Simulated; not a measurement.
# GdAlNi4: which magnetic order is lowest, part 2 of 2

Does GdAlNi4 prefer parallel or opposed moments?

Plane-wave spin-polarised DFT; first run at PBEsol with U = 6 eV on Gd f; each input names its own settings.

So far, largest site moment (μB): step 2 (start 1: ferro +++++) 7.03; step 3 (start 2: ferri +−−++) 7.03; step 4 (start 3: antiferro q=(0,1/2,0) +−+−−++−+−) 7.02.

**6. Run 5 (antiferro q=(1/2,1/2,0) +−+−+−+−+−)**

Level of this step: PBEsol with U = 6 eV on Gd f; plane-wave spin-polarised DFT, collinear, default PAW files, self-consistent single point.

The density is converged from the given moments; the state reached depends on that start.

This order needs a doubled cell of 12 atoms.

This run holds the same structure in another cell (a 4.883 → 9.766 Å, b 9.766 → 4.997 Å, γ 118.4 → 59.2°).

Input file input.yaml:

```yaml
crystal:
  lattice:
    - [4.997216593, -8.390147215, 0.0]
    - [4.997216593, 0.0, 0.0]
    - [0.0, 0.0, 3.98583324]
  atoms:
    - { symbol: Gd, position: [0.0, 0.5, 0.0], spin: 7.0 }
    - { symbol: Gd, position: [0.5, 0.5, 0.0], spin: -7.0 }
    - { symbol: Al, position: [0.0, 0.0, 0.5] }
    - { symbol: Al, position: [0.5, 0.0, 0.5] }
    - { symbol: Ni, position: [0.66831629, 0.83168371, 0.0], spin: 1.0 }
    - { symbol: Ni, position: [0.16831629, 0.83168371, 0.0], spin: -1.0 }
    - { symbol: Ni, position: [0.33168371, 0.16831629, 0.0], spin: 1.0 }
    - { symbol: Ni, position: [0.83168371, 0.16831629, 0.0], spin: -1.0 }
    - { symbol: Ni, position: [0.75, 0.5, 0.5], spin: 1.0 }
    - { symbol: Ni, position: [0.25, 0.5, 0.5], spin: -1.0 }
    - { symbol: Ni, position: [0.25, 0.0, 0.5], spin: 1.0 }
    - { symbol: Ni, position: [0.75, 0.0, 0.5], spin: -1.0 }
magnetization:
  spin_polarized: true
kpoints:
  mp_grid: { grid: [5, 10, 12] }
hamiltonian:
  xc: pbesol
  hubbard:
    sites: [{ species: Gd, l: f, u_eff: 6.0 }]
    projectors: ortho-atomic
scf:
  occupations: { method: fermi_dirac, width: 0.1 }
  lower_state_search: "off"
checkpoint:
  write: ground.run
  compress: false
  write_wavefunctions: false
  write_every: 100000
```

Launch:

```sh
$ dft run input.yaml --threads 4 --pin off --max-ram 8192MiB --backend cpu --events-out ev --progress --plain --runs-dir out
```

Numbers of over 12 decimals in the logs are rounded to 6 here.

Log:

```text
[...]
Crystal: 12 atoms, lattice volume = 167.116 Å³
Basis set: ecut = 420 eV, 3289 PW (Γ)
Bands: 125, of which v1, the nominal top of the filled ones, is band 93 counted from 1 (92 counted from 0)
Symmetry: 4 space group operations
[...]
k-points: 126 of 600 (time reversal used)
[...]
Starting moments: Σ|m| = 22 μB on 10 of 12 sites
[...]
Free energy (F): -65950.564928 eV
[...]
Internal energy: -65950.331208 eV  (E = F + TS)
E sigma→0 (E₀):  -65950.448068 eV
Entropy (-TS):   -0.233720 eV (-19.477 meV/atom)
Fermi energy:    15.644699 eV
[...]
Occupation matrices written to <dir>
[key lines of the parts left out:]
SCF converged after 20 iterations
Magnetization: 0.0000 μB (93.0000 up, 93.0000 down)
```

Wall time 2.7 min (4 threads of Arm Neoverse V2, shared host); peak memory 3.6 GiB.

The run ends antiferromagnetic, with moments up to 7.02 μB; some typed moments fell under 0.15 μB, 0.924 meV an atom above the first run in free energy.

**7. Run 6 (antiferro q=(1/2,1/2,0) +−+−+−+−−+)**

The cell is doubled to 12 atoms to hold this order.

input.yaml, as its differences from that of step 6:

```diff
@@ -16,4 +16,4 @@
     - { symbol: Ni, position: [0.25, 0.5, 0.5], spin: -1.0 }
-    - { symbol: Ni, position: [0.25, 0.0, 0.5], spin: 1.0 }
-    - { symbol: Ni, position: [0.75, 0.0, 0.5], spin: -1.0 }
+    - { symbol: Ni, position: [0.25, 0.0, 0.5], spin: -1.0 }
+    - { symbol: Ni, position: [0.75, 0.0, 0.5], spin: 1.0 }
 magnetization:
```

Log:

```text
[...]
Crystal: 12 atoms, lattice volume = 167.116 Å³
Basis set: ecut = 420 eV, 3289 PW (Γ)
Bands: 125, of which v1, the nominal top of the filled ones, is band 93 counted from 1 (92 counted from 0)
Symmetry: 4 space group operations
[...]
k-points: 126 of 600 (time reversal used)
[...]
Starting moments: Σ|m| = 22 μB on 10 of 12 sites
[...]
Free energy (F): -65950.564928 eV
[...]
Internal energy: -65950.331200 eV  (E = F + TS)
E sigma→0 (E₀):  -65950.448064 eV
Entropy (-TS):   -0.233728 eV (-19.477 meV/atom)
Fermi energy:    15.644745 eV
[...]
Occupation matrices written to <dir>
[key lines of the parts left out:]
SCF converged after 21 iterations
Magnetization: 0.0000 μB (93.0000 up, 93.0000 down)
```

Wall time 2.4 min (4 threads); peak memory 3.6 GiB.

The run ends antiferromagnetic, with moments up to 7.02 μB; some typed moments fell under 0.15 μB, 0.924 meV an atom above the first run in free energy.

**8. The states side by side**

Lowest of the starts tried; no proof of the ground state; magnetic atoms are those with over 0.25 μB in the lowest state with moments; «order kept» is no where a typed moment turned over or fell under 0.15 μB. Ranking, by row:

```
                       typed order        final state  order kept  energy over the lowest (meV an atom)  energy (meV a magnetic atom)  largest moment (μB)  net moment (μB a cell)  atoms
                       ferro +++++      ferromagnetic          no                                     0                             0                7.033                   7.107      6
                       ferri +--++      ferromagnetic          no                                     0                             0                7.033                   7.107      6
  antiferro q=(0,1/2,0) +-+--++-+-  antiferromagnetic          no                                 0.737                         4.423                 7.02                       0     12
antiferro q=(1/2,1/2,0) +-+-+-+-+-  antiferromagnetic          no                                 0.924                         5.543                7.017                       0     12
antiferro q=(1/2,1/2,0) +-+-+-+--+  antiferromagnetic          no                                 0.924                         5.543                7.017                       0     12
```

**9. Results**

- lowest state found: ferromagnetic (typed ferro +++++)
- largest site moment in that state: 7.03 μB
- net moment a cell in that state: 7.11 μB
- next state: antiferromagnetic, 4.42 meV a magnetic atom higher

Of the runs that finished, the ferromagnetic state from the start «ferro +++++» lies lowest, with moments up to 7.03 μB, 4.4 meV a magnetic atom below the next, an antiferromagnetic state. Not in the ranking, since the run did not finish: «antiferro q=(0,1/2,1/2) +−+−−++−+−».

Caveats: Only free energies at a smearing of 0.1 eV are compared; with states at the Fermi level the differences shift at zero width. Only 3 distinct end states were reached, which is no proof of the ground state: further patterns and wavevectors are not in the ranking. The cell is a computed entry of a database, at its computed volume; whether it is the phase that this substance takes at low temperature was not checked, so the results belong to this structure alone. The program's own search for lower states was off in the run that this rests on. The 4f shell is half filled, so it carries no orbital moment to first order.

[Logs and program files are shortened in this print: banners, set-up blocks, solver, clock and traceback lines can be left out without a mark of their own.]

[Logs are printed without paths, hosts, clocks, repeated set-up lines and the standing remarks that a program may print on its own settings, such as how far it seeks lower states.]

[Hosts, paths, dates, database ids (printed as entryN), source tags and the programs' standing remarks are cut or masked in the printed files.]

[Where a cell is said to come from a database of computed structures, the database is the Materials Project.]
